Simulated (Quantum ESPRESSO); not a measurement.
# GaAs: the gap against the share of exact exchange

Aim: the gap of GaAs for a series of mixing parameters, and the slope.

Program: Quantum ESPRESSO 7.5. Level of theory: DFT PBE, scalar-relativistic, plane waves, PseudoDojo norm-conserving pseudopotentials, table sr-pbe-0.4.1-standard, in the first sound run; inputs show where later runs differ. Results are calculated unless marked as measured.

## (1) The structure

Symmetry: F-43m, No. 216, cubic system. Conventional cell: a = 5.654 Å, b = 5.654 Å, c = 5.654 Å, α = 90.00°, β = 90.00°, γ = 90.00°. Ga has 4 As at 2.45 Å nearest. As has 4 Ga at 2.45 Å nearest. Farther neighbours are not listed.

## (2) Ground state

The semilocal ground state, on a finer mesh, as the point of departure.

Input file scf.in:

```
&control
   calculation = 'scf'
   prefix = 'x'
   outdir = './tmp'
   pseudo_dir = './pseudo'
   tprnfor = .true.
   tstress = .true.
/
&system
   ibrav = 0
   nat = 2
   ntyp = 2
   ecutwfc = 84.0
   occupations = 'fixed'
   nbnd = 16
/
&electrons
   conv_thr = 1.0d-12
   mixing_beta = 0.7
   electron_maxstep = 100
/
ATOMIC_SPECIES
 Ga     69.7230  Ga.upf
 As     74.9216  As.upf
CELL_PARAMETERS angstrom
     0.000000000    2.826850000    2.826850000
     2.826850000    0.000000000    2.826850000
     2.826850000    2.826850000    0.000000000
ATOMIC_POSITIONS crystal
 Ga     0.000000000   0.000000000   0.000000000
 As     0.750000000   0.750000000   0.750000000
K_POINTS automatic
 12 12 12 0 0 0
```

Started as:

```bash
$ OMP_NUM_THREADS=1 mpirun -n 4 pw.x -nk 4 -in scf.in > scf.out
```

Log:

```text
Program PWSCF v.7.5

     This program is part of the open-source Quantum ESPRESSO suite
     for quantum simulation of materials; please cite
         "P. Giannozzi et al., J. Phys.:Condens. Matter 21 395502 (2009);
         "P. Giannozzi et al., J. Phys.:Condens. Matter 29 465901 (2017);
         "P. Giannozzi et al., J. Chem. Phys. 152 154105 (2020);
     in publications or presentations arising from this work. More details at

     Message from routine setup:
     using ibrav=0 with symmetry is DISCOURAGED, use correct ibrav instead

     G-vector sticks info
     --------------------
     sticks:   dense  smooth     PW     G-vecs:    dense   smooth      PW
     Sum        1333    1333    379                31775    31775    5029

     Using Slab Decomposition

     bravais-lattice index     =            0
     lattice parameter (alat)  =       7.5547  a.u.
     unit-cell volume          =     304.8842 (a.u.)^3
     number of atoms/cell      =            2
     number of atomic types    =            2
     number of electrons       =        28.00
     number of Kohn-Sham states=           16
     kinetic-energy cutoff     =      84.0000  Ry
     charge density cutoff     =     336.0000  Ry
     scf convergence threshold =      1.0E-12
     mixing beta               =       0.7000
     number of iterations used =            8  plain     mixing
     Exchange-correlation= PBE
                           (   1   4   3   4   0   0   0)

     celldm(1)=   7.554690  celldm(2)=   0.000000  celldm(3)=   0.000000
     celldm(4)=   0.000000  celldm(5)=   0.000000  celldm(6)=   0.000000

     crystal axes: (cart. coord. in units of alat)
               a(1) = (   0.000000   0.707107   0.707107 )
               a(2) = (   0.707107   0.000000   0.707107 )
               a(3) = (   0.707107   0.707107   0.000000 )

     reciprocal axes: (cart. coord. in units 2 pi/alat)
               b(1) = ( -0.707107  0.707107  0.707107 )
               b(2) = (  0.707107 -0.707107  0.707107 )
               b(3) = (  0.707107  0.707107 -0.707107 )

     PseudoPot. # 1 for Ga read from file:
     ./pseudo/Ga.upf
     Pseudo is Norm-conserving + core correction, Zval = 13.0
     Using radial grid of 1902 points,  6 beta functions with:
                l(1) =   0
                l(2) =   0
                l(3) =   1
                l(4) =   1
                l(5) =   2
                l(6) =   2

     PseudoPot. # 2 for As read from file:
     ./pseudo/As.upf
     Pseudo is Norm-conserving + core correction, Zval = 15.0
     Using radial grid of 1358 points,  6 beta functions with:
                l(1) =   0
                l(2) =   0
                l(3) =   1
                l(4) =   1
                l(5) =   2
                l(6) =   2

     atomic species   valence    mass     pseudopotential
     Ga               13.00    69.72300     Ga( 1.00)
     As               15.00    74.92160     As( 1.00)

     24 Sym. Ops. (no inversion) found

   Cartesian axes

     site n.     atom                  positions (alat units)
         1        Ga     tau(   1) = (   0.0000000   0.0000000   0.0000000  )
         2        As     tau(   2) = (   1.0606602   1.0606602   1.0606602  )

     number of k points=    72
                       cart. coord. in units 2pi/alat
        k(    1) = (   0.0000000   0.0000000   0.0000000), wk =   0.0011574
        k(    2) = (   0.0589256   0.0589256  -0.0589256), wk =   0.0092593
        k(    3) = (   0.1178511   0.1178511  -0.1178511), wk =   0.0092593
        k(    4) = (   0.1767767   0.1767767  -0.1767767), wk =   0.0092593
        k(    5) = (   0.2357023   0.2357023  -0.2357023), wk =   0.0092593
        k(    6) = (   0.2946278   0.2946278  -0.2946278), wk =   0.0092593
        k(    7) = (  -0.3535534  -0.3535534   0.3535534), wk =   0.0046296
        k(    8) = (   0.1178511   0.0000000  -0.0000000), wk =   0.0069444
        k(    9) = (   0.1767767   0.0589256  -0.0589256), wk =   0.0277778
        k(   10) = (   0.2357023   0.1178511  -0.1178511), wk =   0.0277778
        k(   11) = (   0.2946278   0.1767767  -0.1767767), wk =   0.0277778
        k(   12) = (   0.3535534   0.2357023  -0.2357023), wk =   0.0277778
        k(   13) = (  -0.2946278  -0.4124790   0.4124790), wk =   0.0277778
        k(   14) = (  -0.2357023  -0.3535534   0.3535534), wk =   0.0277778
        k(   15) = (  -0.1767767  -0.2946278   0.2946278), wk =   0.0277778
        k(   16) = (  -0.1178511  -0.2357023   0.2357023), wk =   0.0277778
[...]
k(   65) = (  -0.2357023  -0.4714045   0.7071068), wk =   0.0277778
        k(   66) = (  -0.1767767  -0.4124790   0.6481812), wk =   0.0555556
        k(   67) = (  -0.1178511  -0.3535534   0.5892557), wk =   0.0277778
        k(   68) = (  -0.1178511  -0.4714045   0.7071068), wk =   0.0277778
        k(   69) = (  -0.0589256  -0.4124790   0.6481812), wk =   0.0555556
        k(   70) = (   0.0000000  -0.3535534   0.5892557), wk =   0.0277778
        k(   71) = (  -0.7071068   0.2357023   0.0000000), wk =   0.0138889
        k(   72) = (  -0.7071068   0.3535534   0.0000000), wk =   0.0069444

     Dense  grid:    31775 G-vectors     FFT dimensions: (  45,  45,  45)

     Initial potential from superposition of free atoms

     starting charge      27.9971, renormalised to      28.0000
     Starting wfcs are   18 randomized atomic wfcs

     per-process dynamical memory:    42.9 Mb

     Self-consistent Calculation

     iteration #  1     ecut=    84.00 Ry     beta= 0.70
     Davidson diagonalization with overlap
     ethr =  1.00E-02,  avg # of iterations =  3.5

     Threshold (ethr) on eigenvalues was too large:
     Diagonalizing with lowered threshold

     Davidson diagonalization with overlap
     ethr =  1.68E-04,  avg # of iterations =  2.8

     total energy              =    -365.11935759 Ry
     estimated scf accuracy    <       0.04774204 Ry

     iteration #  2     ecut=    84.00 Ry     beta= 0.70
     Davidson diagonalization with overlap
     ethr =  1.71E-04,  avg # of iterations =  2.3

     total energy              =    -365.12758401 Ry
     estimated scf accuracy    <       0.00775352 Ry

     iteration #  3     ecut=    84.00 Ry     beta= 0.70
     Davidson diagonalization with overlap
     ethr =  2.77E-05,  avg # of iterations =  2.8

     total energy              =    -365.12927089 Ry
     estimated scf accuracy    <       0.00038309 Ry

     iteration #  4     ecut=    84.00 Ry     beta= 0.70
     Davidson diagonalization with overlap
     ethr =  1.37E-06,  avg # of iterations =  3.8

     total energy              =    -365.12930894 Ry
[...]
-26.4175 -26.4175 -26.4175 -26.4080 -26.4080  -6.0117  -6.0117  -6.0117
    -5.9342  -5.9342  -3.9285   8.7982   8.7982   8.7982   9.3147  12.5439

          k = 0.0589 0.0589-0.0589 (  3915 PWs)   bands (ev):

   -26.4175 -26.4175 -26.4175 -26.4080 -26.4080  -6.0180  -6.0100  -6.0100
    -5.9343  -5.9343  -3.8467   7.5861   8.6851   8.6851  10.1566  12.7123

          k = 0.1179 0.1179-0.1179 (  3939 PWs)   bands (ev):

   -26.4175 -26.4173 -26.4173 -26.4079 -26.4079  -6.0342  -6.0057  -6.0057
    -5.9344  -5.9344  -3.6086   6.0890   8.4189   8.4189  10.4356  13.0903

          k = 0.1768 0.1768-0.1768 (  3951 PWs)   bands (ev):

   -26.4174 -26.4171 -26.4171 -26.4079 -26.4079  -6.0547  -6.0004  -6.0004
    -5.9339  -5.9339  -3.2372   4.6637   8.1219   8.1219  10.2538  13.4089

          k = 0.2357 0.2357-0.2357 (  3933 PWs)   bands (ev):

   -26.4173 -26.4169 -26.4169 -26.4078 -26.4078  -6.0737  -5.9959  -5.9959
    -5.9325  -5.9325  -2.7831   3.4256   7.8739   7.8739  10.0199  13.5086

          k = 0.2946 0.2946-0.2946 (  3954 PWs)   bands (ev):

   -26.4173 -26.4167 -26.4167 -26.4078 -26.4078  -6.0868  -5.9932  -5.9932
    -5.9310  -5.9310  -2.3578   2.5191   7.7140   7.7140   9.8590  13.4757

          k =-0.3536-0.3536 0.3536 (  3996 PWs)   bands (ev):

   -26.4173 -26.4167 -26.4167 -26.4077 -26.4077  -6.0914  -5.9924  -5.9924
    -5.9303  -5.9303  -2.1682   2.1674   7.6592   7.6592   9.8032  13.4482

          k = 0.1179 0.0000-0.0000 (  3923 PWs)   bands (ev):

   -26.4176 -26.4174 -26.4174 -26.4080 -26.4079  -6.0217  -6.0085  -6.0085
    -5.9354  -5.9333  -3.8195   7.5355   8.4668   8.4668  10.5439  12.1927

          k = 0.1768 0.0589-0.0589 (  3933 PWs)   bands (ev):

[...]
k = 0.2357 0.1179-0.1179 (  3952 PWs)   bands (ev):

[...]
k = 0.2946 0.1768-0.1768 (  3956 PWs)   bands (ev):

[...]
k = 0.3536 0.2357-0.2357 (  3951 PWs)   bands (ev):

[...]
k =-0.2946-0.4125 0.4125 (  3956 PWs)   bands (ev):

[...]
k =-0.2357-0.3536 0.3536 (  3955 PWs)   bands (ev):

[...]
k =-0.1768-0.2946 0.2946 (  3946 PWs)   bands (ev):

[...]
k =-0.1179-0.2357 0.2357 (  3945 PWs)   bands (ev):

[...]
k =-0.0589-0.1768 0.1768 (  3949 PWs)   bands (ev):

[...]
k =-0.0000-0.1179 0.1179 (  3927 PWs)   bands (ev):

[...]
k = 0.2357 0.0000-0.0000 (  3947 PWs)   bands (ev):

[...]
k = 0.2946 0.0589-0.0589 (  3963 PWs)   bands (ev):

[...]
k = 0.3536 0.1179-0.1179 (  3955 PWs)   bands (ev):

[...]
k = 0.4125 0.1768-0.1768 (  3960 PWs)   bands (ev):

[...]
k =-0.2357-0.4714 0.4714 (  3970 PWs)   bands (ev):

[...]
k =-0.1768-0.4125 0.4125 (  3960 PWs)   bands (ev):

[...]
k =-0.1179-0.3536 0.3536 (  3961 PWs)   bands (ev):

[...]
k =-0.0589-0.2946 0.2946 (  3966 PWs)   bands (ev):

[...]
k = 0.0000-0.2357 0.2357 (  3949 PWs)   bands (ev):

[...]
k = 0.3536 0.0000 0.0000 (  3976 PWs)   bands (ev):

[...]
k = 0.4125 0.0589-0.0589 (  3977 PWs)   bands (ev):

[...]
k = 0.4714 0.1179-0.1179 (  3970 PWs)   bands (ev):

[...]
k =-0.1768-0.5303 0.5303 (  3964 PWs)   bands (ev):

[...]
k =-0.1179-0.4714 0.4714 (  3957 PWs)   bands (ev):

[...]
k =-0.0589-0.4125 0.4125 (  3965 PWs)   bands (ev):

[...]
k = 0.0000-0.3536 0.3536 (  3955 PWs)   bands (ev):

[...]
k = 0.4714 0.0000-0.0000 (  3980 PWs)   bands (ev):

[...]
k = 0.5303 0.0589-0.0589 (  3982 PWs)   bands (ev):

[...]
k =-0.1179-0.5893 0.5893 (  3984 PWs)   bands (ev):

[...]
k =-0.0589-0.5303 0.5303 (  3963 PWs)   bands (ev):

[...]
k = 0.5893 0.0000-0.0000 (  3988 PWs)   bands (ev):

[...]
k = 0.0000-0.5893 0.5893 (  3959 PWs)   bands (ev):

[...]
k =-0.7071 0.0000 0.0000 (  3984 PWs)   bands (ev):

[...]
k = 0.2357 0.1179 0.0000 (  3960 PWs)   bands (ev):

[...]
k = 0.2946 0.1768-0.0589 (  3955 PWs)   bands (ev):

[...]
k = 0.3536 0.2357-0.1179 (  3955 PWs)   bands (ev):

[...]
k = 0.3536 0.1179 0.0000 (  3967 PWs)   bands (ev):

[...]
k = 0.4125 0.1768-0.0589 (  3964 PWs)   bands (ev):

[...]
k = 0.0000-0.2357 0.3536 (  3959 PWs)   bands (ev):

[...]
k = 0.4714 0.1179-0.0000 (  3974 PWs)   bands (ev):

[...]
k =-0.1179-0.5893 0.7071 (  3976 PWs)   bands (ev):

[...]
k =-0.0589-0.5303 0.6482 (  3975 PWs)   bands (ev):

[...]
k =-0.0000-0.4714 0.5893 (  3975 PWs)   bands (ev):

[...]
k =-0.7071 0.1179-0.0000 (  3972 PWs)   bands (ev):

[...]
k =-0.2357-0.4714 0.7071 (  3951 PWs)   bands (ev):

[...]
k =-0.1768-0.4125 0.6482 (  3969 PWs)   bands (ev):

[...]
k =-0.1179-0.3536 0.5893 (  3962 PWs)   bands (ev):

[...]
k =-0.1179-0.4714 0.7071 (  3988 PWs)   bands (ev):

[...]
k =-0.0589-0.4125 0.6482 (  3968 PWs)   bands (ev):

   -26.4174 -26.4167 -26.4158 -26.4081 -26.4074  -6.1099  -5.9799  -5.9687
    -5.9451  -5.9297  -1.4501   2.2217   5.1300   5.8623  12.3847  13.5275

          k = 0.0000-0.3536 0.5893 (  3972 PWs)   bands (ev):

   -26.4172 -26.4168 -26.4159 -26.4081 -26.4074  -6.1075  -5.9820  -5.9701
    -5.9433  -5.9309  -1.5167   2.2974   5.0197   6.0639  12.5899  13.9077

          k =-0.7071 0.2357 0.0000 (  3980 PWs)   bands (ev):

   -26.4177 -26.4164 -26.4157 -26.4082 -26.4073  -6.1139  -5.9754  -5.9671
    -5.9485  -5.9274  -1.3893   2.1249   5.4590   5.6033  12.0825  12.2585

          k =-0.7071 0.3536 0.0000 (  3972 PWs)   bands (ev):

   -26.4172 -26.4169 -26.4157 -26.4081 -26.4074  -6.1105  -5.9802  -5.9677
    -5.9445  -5.9305  -1.3747   2.1762   5.2685   5.4622  13.4243  13.5257

     highest occupied, lowest unoccupied level (ev):     8.7982    9.3147

!    total energy              =    -365.12931354 Ry
     estimated scf accuracy    <          4.8E-14 Ry

     The total energy is the sum of the following terms:
     one-electron contribution =    -192.05325708 Ry
     hartree contribution      =     114.71798820 Ry
     xc contribution           =     -89.44121088 Ry
     ewald contribution        =    -198.35283378 Ry

     convergence has been achieved in  11 iterations

     Forces acting on atoms (cartesian axes, Ry/au):

     atom    1 type  1   force =     0.00000000    0.00000000    0.00000000
     atom    2 type  2   force =    -0.00000000   -0.00000000   -0.00000000

     Total force =     0.000000     Total SCF correction =     0.000000

     Computing stress (Cartesian axis) and pressure

          total   stress  (Ry/bohr**3)                   (kbar)     P=       34.01
   0.00023122  -0.00000000  -0.00000000           34.01       -0.00       -0.00
  -0.00000000   0.00023122   0.00000000           -0.00       34.01        0.00
  -0.00000000   0.00000000   0.00023122           -0.00        0.00       34.01

     Writing all to output data dir ./tmp/x.save/ :
     XML data file, charge density, pseudopotentials, collected wavefunctions

   JOB DONE.
```

The job ended after 21 s (4 MPI ranks of Arm Neoverse V2, shared host; peak memory 0.09 GiB; 83 s of CPU time).

Numbers from this step:

```yaml
free_energy: -4967.8374 eV
energy_per_atom: -2483.9187 eV
volume_per_atom: 22.59 Å³
pressure: 3.401 GPa
gap_on_the_ground_state_mesh: 0.5165 eV
```

At this level the gap is 0.52 eV on the k-mesh of the self-consistent run, which can miss the band edges.

[end of part 1 of 3]

[Launcher and loader lines and one remark on files are left out of these logs.]

[Logs are printed without paths, hosts, clocks, repeated set-up lines and the standing remarks that a program may print on its own settings, such as how far it seeks lower states.]

[Hosts, paths, dates, database ids (printed as entryN), source tags and the programs' standing remarks are cut or masked in the printed files.]
